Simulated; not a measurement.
## Magnetic state of GdCr2Si2 from several starts

Does GdCr2Si2 prefer parallel or opposed moments?

Program: an electronic-structure code. Level of theory: PBEsol with U = 6 eV on Gd f; plane-wave spin-polarised DFT, collinear, default PAW files, self-consistent single point. Results are calculated unless marked as measured.

In doubt: warnings of the run leave room for a lower electronic state (step 2), so energies may not be the lowest and differences between runs may mislead.

### Step 1. The structure

Symmetry: P1, No. 1, triclinic system. The conventional cell has a = 3.853 Å, b = 3.878 Å, c = 6.012 Å, α = 71.47°, β = 71.52°, γ = 89.98°. Gd has 8 Si at 3.00 to 3.01 Å and 8 Cr at 3.29 to 3.34 Å nearest. Nearest to Cr lie 4 Si at 2.41 Å and 4 Cr at 2.69 to 2.77 Å and 4 Gd at 3.29 to 3.34 Å. Nearest to Cr lie 4 Si at 2.40 to 2.41 Å and 4 Cr at 2.69 to 2.77 Å and 4 Gd at 3.29 to 3.34 Å. Nearest to Si lie 4 Cr at 2.41 Å and 1 Si at 2.50 Å and 4 Gd at 3.00 to 3.01 Å. Si has 4 Cr at 2.40 to 2.41 Å and 1 Si at 2.50 Å and 4 Gd at 3.00 to 3.01 Å nearest. Farther neighbours are not listed.

### Step 2. Run 1 (ferro +++)

The first start has every moment pointing the same way.

The input, input.yaml:

```yaml
crystal:
  lattice:
    - [3.85327719, 0.0, 0.0]
    - [0.0012282538, 3.8778089333, 0.0]
    - [1.9056260258, 1.9101725448, 5.3728545158]
  atoms:
    - { symbol: Gd, position: [0.000709, 0.00573, 0.000468], spin: 7.0 }
    - { symbol: Cr, position: [0.246547, 0.760924, 0.499659], spin: 2.5 }
    - { symbol: Cr, position: [0.750946, 0.250912, 0.50182], spin: 2.5 }
    - { symbol: Si, position: [0.613737, 0.619722, 0.768216] }
    - { symbol: Si, position: [0.384473, 0.39215, 0.233319] }
magnetization:
  spin_polarized: true
kpoints:
  mp_grid: { grid: [12, 12, 8] }
hamiltonian:
  xc: pbesol
  hubbard:
    sites: [{ species: Gd, l: f, u_eff: 6.0 }]
    projectors: ortho-atomic
scf:
  occupations: { method: fermi_dirac, width: 0.05 }
  lower_state_search: "off"
checkpoint:
  write: ground.run
  compress: false
  write_wavefunctions: false
  write_every: 100000
output:
  write_density: true
  write_potential: true
  elf: true
  volumetric_format: npy
```

The run is started by

```console
$ dft run input.yaml --threads 4 --pin off --max-ram 8192MiB --backend cpu --events-out ev --progress --plain --runs-dir out
```

Numbers of over 12 decimals in the logs are rounded to 6 here.

The log of the run:

```text
Engine: dft, aarch64-unknown-linux-gnu
Pseudopotentials: kind: paw
Pseudopotential: Gd, paw, valence charge 18, recommended cutoff 420 eV (normal), Gd.paw
Pseudopotential: Cr, paw, valence charge 14, recommended cutoff 420 eV (normal), Cr.paw
Pseudopotential: Si, paw, valence charge 4, recommended cutoff 420 eV (normal), Si.paw
Functional definition: PBEsol
  exchange = pbesol_x
  correlation = pbesol_c
Crystal: 5 atoms, lattice volume = 80.283 Å³
Basis set: ecut = 420 eV, 1565 PW (Γ)
Bands: 40, of which v1, the nominal top of the filled ones, is band 27 counted from 1 (26 counted from 0)
Symmetry: 1 space group operations
Space group: P1 (ITA 1), of the structure as read, at distance tolerance 4.3e-5 Å
Magnetic group: BNS 1.1 (UNI 1), of the structure as read, at distance tolerance 4.3e-5 Å
k-points: 580 of 1152 (time reversal used)
Non-local potential: Gd, projectors of the file, l = 0: 3, l = 1: 2, l = 2: 2, l = 3: 3
Non-local potential: Cr, projectors of the file, l = 0: 3, l = 1: 2, l = 2: 3, l = 3: 1
Non-local potential: Si, projectors of the file, l = 0: 2, l = 1: 2, l = 2: 2
PAW form: soft (Blöchl's): semilocal exchange-correlation on the pseudo side does not see the compensation charge
PAW frozen core: Gd, regenerated for the run's functional, and the local potential with it (the file was generated under x = pbe(κ = 0.804, μ = 0.219515), c = pbe(β = 0.066725))
PAW frozen core: Cr, regenerated for the run's functional, and the local potential with it (the file was generated under x = pbe(κ = 0.804, μ = 0.219515), c = pbe(β = 0.066725))
PAW frozen core: Si, regenerated for the run's functional, and the local potential with it (the file was generated under x = pbe(κ = 0.804, μ = 0.219515), c = pbe(β = 0.066725))
PAW one-centre angular grid: Gd, 590 points (default); XC on 64 Gauss nodes
PAW one-centre angular grid: Cr, 590 points (default); XC on 64 Gauss nodes
PAW one-centre angular grid: Si, 110 points (default); XC on 64 Gauss nodes
Initial density: superposition of atomic densities (chi_scale 0.1, normalization cell, long waves kept (reshape's long-wave potential 0.01 eV rms))
Starting moments: Σ|m| = 12 μB on 3 of 5 sites
Initial wavefunctions: pseudopotential atomic-orbital guess
Functional: x = pbesol(κ = 0.804, μ = 0.123457), c = pbesol(β = 0.046)
SCF iter   1: F=—  HF=-17178.964065 eV  |F-HF|=—  |Δ(HF+E_count)|=         —  Δρ=2.86e-1 (↑2.86e-1 ↓1.93e-1)  dr2=9.21e1  dr2_m=2.91e1  M=8.985 μB ∫|m|=9.210 μB  β_m=0.30  ethr=3.10e-3  ⟨swp⟩=6.8  Hψ=187933  notcnv=0
preconditioner: auto → Kerker (q_TF=auto, 2.554 Å⁻¹)  [metal: Δε(μ)=0.001 eV  Ē_g=10.303 eV  σ=0.050 eV  W_gap=0.00  n_scr=24 (ndim 8)  ℏωp=24.9 eV  f_vac=0.000  D(μ)=4.84/eV (n_scr^D=44)]
spin=Collinear: Kerker preconditioning applied to the charge; magnetization (m = ρ↑ − ρ↓) channel mixes plain (no charge-response kernel on spin).
SCF iter   2: F=—  HF=-17169.718701 eV  |F-HF|=—  |Δ(HF+E_count)|=    9.25e0  Δρ=1.40e-1 (↑1.17e-1 ↓1.40e-1)  dr2=1.14e0  dr2_m=1.20e1  M=10.082 μB ∫|m|=10.374 μB  β_m=0.30  ethr=3.10e-3  ⟨swp⟩=4.1  Hψ=130040  notcnv=0  defer=2303
SCF iter   3: F=—  HF=-17170.322039 eV  |F-HF|=—  |Δ(HF+E_count)|=   6.03e-1  Δρ=1.00e-1 (↑8.87e-2 ↓1.00e-1)  dr2=6.20e-1  dr2_m=6.43e0  M=9.788 μB ∫|m|=10.097 μB  β_m=0.30  ethr=2.12e-3  ⟨swp⟩=2.1  Hψ=78428  notcnv=0  defer=2442
SCF iter   4: F=—  HF=-17170.684449 eV  |F-HF|=—  |Δ(HF+E_count)|=   3.62e-1  Δρ=7.22e-2 (↑6.71e-2 ↓7.22e-2)  dr2=3.44e-1  dr2_m=3.53e0  M=9.675 μB ∫|m|=9.993 μB  β_m=0.30  ethr=1.15e-3  ⟨swp⟩=3.0  Hψ=87354  notcnv=0  defer=2457
SCF iter   5: F=—  HF=-17170.947965 eV  |F-HF|=—  |Δ(HF+E_count)|=   2.64e-1  Δρ=5.23e-2 (↑5.23e-2 ↓5.11e-2)  dr2=1.66e-2  dr2_m=1.96e0  M=9.415 μB ∫|m|=9.736 μB  β_m=0.30  ethr=6.37e-4  ⟨swp⟩=2.8  Hψ=72123  notcnv=0  defer=2464
SCF iter   6: F=—  HF=-17171.078917 eV  |F-HF|=—  |Δ(HF+E_count)|=   1.31e-1  Δρ=3.86e-2 (↑3.69e-2 ↓3.86e-2)  dr2=6.33e-2  dr2_m=1.04e0  M=9.296 μB ∫|m|=9.616 μB  β_m=0.30  ethr=3.07e-5  ⟨swp⟩=2.7  Hψ=97267  notcnv=0  defer=2469
SCF iter   7: F=—  HF=-17171.154567 eV  |F-HF|=—  |Δ(HF+E_count)|=   7.56e-2  Δρ=2.93e-2 (↑2.93e-2 ↓2.82e-2)  dr2=2.03e-2  dr2_m=6.03e-1  M=9.135 μB ∫|m|=9.447 μB  β_m=0.30  ethr=3.07e-5  ⟨swp⟩=2.7  Hψ=89172  notcnv=0  defer=2479
Mixer restart at iter 7: flushing history
spin-set hold released at iteration 7 (site moments contracting): the magnetisation degrees of freedom join the quasi-Newton model from the next iteration; the mixer history was flushed
SCF iter   8: F=—  HF=-17171.209077 eV  |F-HF|=—  |Δ(HF+E_count)|=   5.45e-2  Δρ=2.35e-2 (↑2.35e-2 ↓2.17e-2)  dr2=8.96e-2  dr2_m=3.61e-1  M=9.010 μB ∫|m|=9.313 μB  β_m=0.65  ethr=3.07e-5  ⟨swp⟩=2.3  Hψ=81098  notcnv=0  defer=2477
SCF iter   9: F=—  HF=-17171.723703 eV  |F-HF|=—  |Δ(HF+E_count)|=   5.15e-1  Δρ=6.22e-2 (↑6.22e-2 ↓4.57e-2)  dr2=1.20e1  dr2_m=2.29e-1  M=8.528 μB ∫|m|=8.803 μB  β_m=0.29  ethr=3.07e-5  ⟨swp⟩=3.7  Hψ=115408  notcnv=0  defer=2484  recentre
[...]
SCF iter  17: F=—  HF=-17171.322474 eV  |F-HF|=—  |Δ(HF+E_count)|=   1.65e-6  Δρ=3.97e-5 (↑3.11e-5 ↓3.97e-5)  dr2=5.05e-6  dr2_m=8.30e-8  M=8.155 μB ∫|m|=8.278 μB  β_m=0.78  ethr=1.05e-8  ⟨swp⟩=2.3  Hψ=60159  notcnv=0  defer=2454
SCF iter  18: F=—  HF=-17171.322474 eV  |F-HF|=—  |Δ(HF+E_count)|=   6.29e-8  Δρ=4.88e-5 (↑4.88e-5 ↓1.89e-5)  dr2=4.82e-6  dr2_m=2.22e-7  M=8.155 μB ∫|m|=8.278 μB  β_m=0.74  ethr=9.35e-9  ⟨swp⟩=1.1  Hψ=45000  notcnv=0  defer=2454
SCF iter  19: F=—  HF=-17171.322474 eV  |F-HF|=—  |Δ(HF+E_count)|=   6.75e-8  Δρ=3.18e-5 (↑3.18e-5 ↓5.24e-6)  dr2=1.41e-6  dr2_m=1.53e-7  M=8.154 μB ∫|m|=8.278 μB  β_m=0.87  ethr=8.92e-9  ⟨swp⟩=1.0  Hψ=43979  notcnv=0  defer=2454
SCF iter  20: F=—  HF=-17171.322474 eV  |F-HF|=—  |Δ(HF+E_count)|=   7.42e-8  Δρ=3.19e-5 (↑3.19e-5 ↓2.57e-6)  dr2=1.25e-6  dr2_m=1.72e-7  M=8.154 μB ∫|m|=8.278 μB  β_m=0.93  ethr=2.60e-9  ⟨swp⟩=1.1  Hψ=44075  notcnv=0  defer=2454
SCF iter  21: F=—  HF=-17171.322475 eV  |F-HF|=—  |Δ(HF+E_count)|=   3.37e-7  Δρ=3.48e-5 (↑3.48e-5 ↓6.65e-6)  dr2=1.03e-6  dr2_m=2.93e-7  M=8.154 μB ∫|m|=8.278 μB  β_m=0.69  ethr=2.31e-9  ⟨swp⟩=2.4  Hψ=59766  notcnv=0  defer=2454
SCF iter  22: F=—  HF=-17171.322475 eV  |F-HF|=—  |Δ(HF+E_count)|=   7.01e-7  Δρ=4.29e-5 (↑4.29e-5 ↓1.23e-5)  dr2=1.08e-6  dr2_m=5.53e-7  M=8.154 μB ∫|m|=8.278 μB  β_m=0.27  ethr=1.90e-9  ⟨swp⟩=2.0  Hψ=57688  notcnv=0  defer=2454
SCF iter  23: F=—  HF=-17171.322475 eV  |F-HF|=—  |Δ(HF+E_count)|=   5.11e-7  Δρ=2.11e-5 (↑2.11e-5 ↓1.87e-5)  dr2=1.14e-8  dr2_m=2.89e-7  M=8.154 μB ∫|m|=8.278 μB  β_m=0.99  ethr=1.85e-10  ⟨swp⟩=9.8  Hψ=168355  notcnv=0
SCF iter  24: F=—  HF=-17171.322475 eV  |F-HF|=—  |Δ(HF+E_count)|=   3.60e-7  Δρ=2.75e-5 (↑2.75e-5 ↓6.69e-6)  dr2=4.89e-7  dr2_m=2.14e-7  M=8.154 μB ∫|m|=8.278 μB  β_m=1.00  ethr=2.12e-11  ⟨swp⟩=3.6  Hψ=134142  notcnv=0
SCF iter  25: F=—  HF=-17171.322474 eV  |F-HF|=—  |Δ(HF+E_count)|=   4.12e-7  Δρ=1.47e-5 (↑1.47e-5 ↓3.82e-6)  dr2=1.58e-7  dr2_m=5.84e-8  M=8.155 μB ∫|m|=8.278 μB  β_m=1.00  ethr=2.12e-11  ⟨swp⟩=3.0  Hψ=92307  notcnv=0
SCF iter  26: F=-17171.322474 eV  HF=-17171.322474 eV  |F-HF|=1.80e-8  |Δ(HF+E_count)|=   1.27e-7  Δρ=5.61e-6 (↑5.61e-6 ↓1.45e-6)  dr2=2.07e-8  dr2_m=8.93e-9  M=8.154 μB ∫|m|=8.278 μB  ethr=2.12e-11  ⟨swp⟩=4.1  Hψ=139241  notcnv=0
The SCF converged. Along the directions that its mixing steps explored, a Ritz value of the dielectric operator 1 − χ₀K read negative at each of the last 4 readings (its real part and the size of its imaginary part sum to between -0.075 and -0.074).
SCF 1 converged in 26 iterations: F = -17171.322474 eV  dr2 = 2.07e-8
  greatest PAW one-centre occupation: 1.000 electrons in one spin orbital (limit 2), on the Cr atom at site 2 (counted from 0), in its partial waves of l = 0
No search for a lower state was made along the close's negative reading: the deck asks for none (scf.lower_state_search: off) (following: asked_to_warn; scf.lower_state_search in the input reference).
SCF converged after 26 iterations
Magnetization: 8.1545 μB (31.0772 up, 22.9228 down)
Absolute magnetization: 8.2784 μB (∫|ρ↑−ρ↓|, with the PAW one-centre terms)
Spin contamination: 0.0172 ħ² per cell (⟨S²⟩ above its minimum at these occupations)
Per-site moments (μB) at R_I (Å): [(7.053011, 1.237361), (0.459997, 0.992963), (0.459853, 0.991943), (-0.022644, 0.992963), (-0.022598, 0.991943)]
Free energy (F): -17171.322474 eV
Harris-Foulkes:  -17171.322474 eV  (|F-HF|=1.80e-8)
Internal energy: -17171.284427 eV  (E = F + TS)
E sigma→0 (E₀):  -17171.303451 eV
Entropy (-TS):   -0.038047 eV (-7.609 meV/atom)
Fermi energy:    13.941543 eV
--- Per-component energies (eV) ---
  E_band       = -380.220105
  E_kinetic    = 1177.502945
  E_local      = -5390.406319  (includes V_loc(G=0)·N_el)
  E_nonlocal   = 499.392911
  E_hartree    = 2323.304255
  E_xc         = -622.802897
  E_vxc        = -707.085586  (∫ρ·V_xc dr)
  E_hubbard    = 0.109660  (on-site DFT+U / exact-exchange correction)
  E_vhub       = -20.844031  (the Hubbard potential's part of the band-sum identity)
  E_paw        = -9676.767497  (= ΣΔE_a)
  E_vpaw       = -585.392971  (= ΣTr[D̂ρ^β])
  E_aug_tail   = 0.000724  (compensation charges beyond the density's cutoff)
  E_ewald      = -5482.662501
  E_core_change = 1.044291  (= ΣΔE_core)
  E_smearing   = -0.038047  (= −TS)
  E_closure    = 0.000000  (closes the sum)
  Σ components = -17171.322474   (vs F -17171.322474, Δ=0.00e0)
--- Band table (eV; the first three rows and the last of 1160) ---
  k-point 0 ↑: bands = [... 23 lower, 11.3749, 11.4024, 11.9316, 12.8990, 12.9701, 13.0404, 13.1373, 13.7182, ... 9 higher]
  k-point 1 ↑: bands = [... 23 lower, 11.3384, 11.3641, 11.9386, 12.7346, 12.9018, 12.9674, 13.1266, 14.1182, ... 9 higher]
  k-point 2 ↑: bands = [... 23 lower, 11.2700, 11.3441, 11.9558, 12.3549, 12.8935, 12.9482, 13.0911, 14.5921, ... 9 higher]
  k-point 579 ↓: bands = [... 23 lower, 14.3624, 14.5131, 14.8071, 14.8303, 16.2670, 16.5654, 16.6069, 17.5318, ... 9 higher]
Occupation matrices written to <dir>
```

Elapsed: 3.7 min, on 4 threads of Arm Neoverse V2, shared host; peak memory 3 GiB.

Site moment by atom:

```
atom  site moment (μB)
 Gd1              7.05
 Cr2              0.46
 Cr3              0.46
 Si4             -0.02
 Si5             -0.02
```

The run ends ferromagnetic, with moments up to 7.05 μB.

Spin density in the ab plane at fractional z = 0.500, with atoms of Cr within 0.2 Å of it.

Values in e/Å³, 14 rows by 14 columns, each cell a mean:
```
0.01 0.01 0.07 0.19 0.15 0.03 0.01 0.01 0.01 0.01 0.02 0.02 0.01 0.01
0.03 0.05 0.15 0.35 0.28 0.08 0.04 0.02 0.01 0.00 0.00 0.00 0.01 0.01
0.08 0.20 0.38 0.60 0.52 0.29 0.15 0.04 0.01 0.00 0.00 0.00 0.00 0.02
0.08 0.20 0.38 0.59 0.52 0.28 0.15 0.04 0.01 0.00 0.00 0.00 0.00 0.02
0.03 0.06 0.16 0.36 0.29 0.09 0.05 0.02 0.01 0.00 0.00 0.00 0.00 0.01
0.01 0.01 0.07 0.18 0.14 0.03 0.01 0.01 0.01 0.01 0.01 0.01 0.01 0.01
0.01 0.01 0.03 0.06 0.05 0.02 0.01 0.01 0.01 0.02 0.04 0.04 0.02 0.01
0.01 0.01 0.01 0.02 0.01 0.01 0.01 0.01 0.01 0.06 0.16 0.14 0.03 0.01
0.02 0.01 0.00 0.00 0.00 0.00 0.01 0.02 0.04 0.12 0.31 0.27 0.08 0.03
0.04 0.01 0.00 0.00 0.00 0.00 0.02 0.07 0.17 0.33 0.56 0.51 0.28 0.15
0.04 0.01 0.00 0.00 0.00 0.00 0.02 0.08 0.20 0.38 0.61 0.56 0.32 0.17
0.02 0.01 0.00 0.00 0.00 0.01 0.01 0.04 0.07 0.17 0.38 0.33 0.12 0.06
0.01 0.01 0.01 0.02 0.01 0.01 0.01 0.01 0.01 0.06 0.19 0.16 0.03 0.01
0.01 0.01 0.03 0.05 0.04 0.02 0.01 0.01 0.01 0.03 0.07 0.06 0.02 0.01
```
Columns run along a (3.9 Å), rows up along b (3.9 Å). Atoms in or near the plane, at fractional coordinates: Cr at (0.25, 0.76), Cr at (0.75, 0.25).

Valence density in the ab plane at fractional z = 0.500, with atoms of Cr within 0.2 Å of it. It is the smooth field of the valence electrons, not physical close to the nuclei.

Ten even steps from '0' (0 e/Å³) to '9' (18 e/Å³), each cell a mean:
```
00011000000000
00244100000000
01598300000000
01598300000000
00244100000000
00010000000000
00000000000000
00000000000000
00000000023310
00000000159830
00000000159941
00000000035520
00000000001100
00000000000000
```
Columns run along a (3.9 Å), rows up along b (3.9 Å). Atoms in or near the plane, at fractional coordinates: Cr at (0.25, 0.76), Cr at (0.75, 0.25).

ELF in the ab plane at fractional z = 0.500, with atoms of Cr within 0.2 Å of it. It is the smooth field of the valence electrons, not physical close to the nuclei.

Ten even steps from '0' (0.14) to '9' (0.92), each cell a mean:
```
11233212211122
02687511233332
04899720134331
04899720134320
03688510233331
11233112221122
21000012100012
22211221123211
02333320267751
01343310389972
01343310489973
02333320378862
22211221124321
21000022100001
```
Columns run along a (3.9 Å), rows up along b (3.9 Å). Atoms in or near the plane, at fractional coordinates: Cr at (0.25, 0.76), Cr at (0.75, 0.25).

### Step 3. Order 2, typed as ferri +−+

Now an order with opposed moments, at the same cutoff and smearing.

input.yaml, the sections that differ from step 2:

```yaml
crystal:
  lattice:
    - [3.85327719, 0.0, 0.0]
    - [0.0012282538, 3.8778089333, 0.0]
    - [1.9056260258, 1.9101725448, 5.3728545158]
  atoms:
    - { symbol: Gd, position: [0.000709, 0.00573, 0.000468], spin: 7.0 }
    - { symbol: Cr, position: [0.246547, 0.760924, 0.499659], spin: -2.5 }
    - { symbol: Cr, position: [0.750946, 0.250912, 0.50182], spin: 2.5 }
    - { symbol: Si, position: [0.613737, 0.619722, 0.768216] }
    - { symbol: Si, position: [0.384473, 0.39215, 0.233319] }
# magnetization, kpoints, hamiltonian, scf, checkpoint: as in step 2
# output: removed
```

The log of the run:

```text
[...]
Crystal: 5 atoms, lattice volume = 80.283 Å³
Basis set: ecut = 420 eV, 1565 PW (Γ)
Bands: 40, of which v1, the nominal top of the filled ones, is band 27 counted from 1 (26 counted from 0)
Symmetry: 1 space group operations
[...]
k-points: 580 of 1152 (time reversal used)
[...]
Starting moments: Σ|m| = 12 μB on 3 of 5 sites
[...]
SCF iter   1: F=—  HF=-17179.453593 eV  |F-HF|=—  |Δ(HF+E_count)|=         —  Δρ=2.49e-1 (↑2.27e-1 ↓2.49e-1)  dr2=8.76e1  dr2_m=2.76e1  M=7.441 μB ∫|m|=9.644 μB  β_m=0.30  ethr=3.10e-3  ⟨swp⟩=6.6  Hψ=190344  notcnv=0  defer=46
[...]
SCF iter  20: F=-17171.575391 eV  HF=-17171.575391 eV  |F-HF|=2.97e-9  |Δ(HF+E_count)|=   1.21e-8  Δρ=8.68e-7 (↑5.08e-7 ↓8.68e-7)  dr2=3.14e-9  dr2_m=5.86e-11  M=7.014 μB ∫|m|=11.317 μB  ethr=6.97e-11  ⟨swp⟩=2.4  Hψ=83294  notcnv=0
SCF 1 converged in 20 iterations: F = -17171.575391 eV  dr2 = 3.14e-9
[...]
SCF converged after 20 iterations
an eigenvalue changed by more than its tolerance at an iteration that met the thresholds in force, so the SCF went on 2 times, its first undamped step at iteration 17: the last check found none over its tolerance
Magnetization: 7.0139 μB (30.5070 up, 23.4930 down)
Absolute magnetization: 11.3183 μB (∫|ρ↑−ρ↓|, with the PAW one-centre terms)
[...]
Per-site moments (μB) at R_I (Å): [(7.062139, 1.237361), (-1.792761, 0.992963), (1.653446, 0.991943), (-0.012278, 0.992963), (-0.013408, 0.991943)]
Free energy (F): -17171.575391 eV
[...]
Internal energy: -17171.560673 eV  (E = F + TS)
E sigma→0 (E₀):  -17171.568032 eV
Entropy (-TS):   -0.014719 eV (-2.944 meV/atom)
Fermi energy:    13.891849 eV
[...]
Occupation matrices written to <dir>
```

Run time: 3 min. Hardware: 4 threads; peak memory 3.1 GiB.

Site moment by atom:

```
atom  site moment (μB)
 Gd1              7.06
 Cr2             -1.79
 Cr3              1.65
 Si4             -0.01
 Si5             -0.01
```

The run ends ferrimagnetic, with moments up to 7.06 μB, 50.6 meV an atom below the first run in free energy.

### Step 4. Run 3 (antiferro q=(1/2,0,1/2) +−+−+−)

Wavevectors q are in fractions of the reciprocal vectors of the first cell as typed.

The cell is doubled to 10 atoms to hold this order.

input.yaml, the sections that differ from step 3:

```yaml
crystal:
  lattice:
    - [7.70655438, 0.0, 0.0]
    - [0.0012282538, 3.8778089333, 0.0]
    - [5.7589032158, 1.9101725448, 5.3728545158]
  atoms:
    - { symbol: Gd, position: [0.0001205, 0.00573, 0.000468], spin: 7.0 }
    - { symbol: Gd, position: [0.5001205, 0.00573, 0.000468], spin: -7.0 }
    - { symbol: Cr, position: [0.873444, 0.760924, 0.499659], spin: 2.5 }
    - { symbol: Cr, position: [0.373444, 0.760924, 0.499659], spin: -2.5 }
    - { symbol: Cr, position: [0.124563, 0.250912, 0.50182], spin: 2.5 }
    - { symbol: Cr, position: [0.624563, 0.250912, 0.50182], spin: -2.5 }
    - { symbol: Si, position: [0.9227605, 0.619722, 0.768216] }
    - { symbol: Si, position: [0.4227605, 0.619722, 0.768216] }
    - { symbol: Si, position: [0.075577, 0.39215, 0.233319] }
    - { symbol: Si, position: [0.575577, 0.39215, 0.233319] }
kpoints:
  mp_grid: { grid: [8, 12, 8] }
# magnetization, hamiltonian, scf, checkpoint: as in step 3
```

The log of the run:

```text
[...]
Crystal: 10 atoms, lattice volume = 160.565 Å³
Basis set: ecut = 420 eV, 3131 PW (Γ)
Bands: 80, of which v1, the nominal top of the filled ones, is band 54 counted from 1 (53 counted from 0)
Symmetry: 1 space group operations
[...]
k-points: 388 of 768 (time reversal used)
[...]
Starting moments: Σ|m| = 24 μB on 6 of 10 sites
[...]
Free energy (F): -34342.666597 eV
[...]
Internal energy: -34342.586382 eV  (E = F + TS)
E sigma→0 (E₀):  -34342.626490 eV
Entropy (-TS):   -0.080216 eV (-8.022 meV/atom)
Fermi energy:    13.948103 eV
[...]
Occupation matrices written to <dir>
[key lines of the parts left out:]
SCF converged after 20 iterations
Magnetization: 0.0000 μB (54.0000 up, 54.0000 down)
```

It took 4 min on 4 threads; peak memory 6.4 GiB; 16 min of CPU time.

Site moment by atom:

```
atom  site moment (μB)
 Gd1              7.07
 Gd2             -7.07
 Cr3              0.84
 Cr4             -0.84
 Cr5              0.84
 Cr6             -0.84
 Si7             -0.01
 Si8              0.01
 Si9             -0.01
Si10              0.01
```

The run ends antiferromagnetic, with moments up to 7.07 μB, 2.16 meV an atom below the first run in free energy.

(Part 1 of 2 ends here.)

[Logs and program files are shortened in this print: banners, set-up blocks, solver, clock and traceback lines can be left out without a mark of their own.]

[Logs are printed without paths, hosts, clocks, repeated set-up lines and the standing remarks that a program may print on its own settings, such as how far it seeks lower states.]

[Hosts, paths, dates, database ids (printed as entryN), source tags and the programs' standing remarks are cut or masked in the printed files.]

[Where a cell is said to come from a database of computed structures, the database is the Materials Project.]
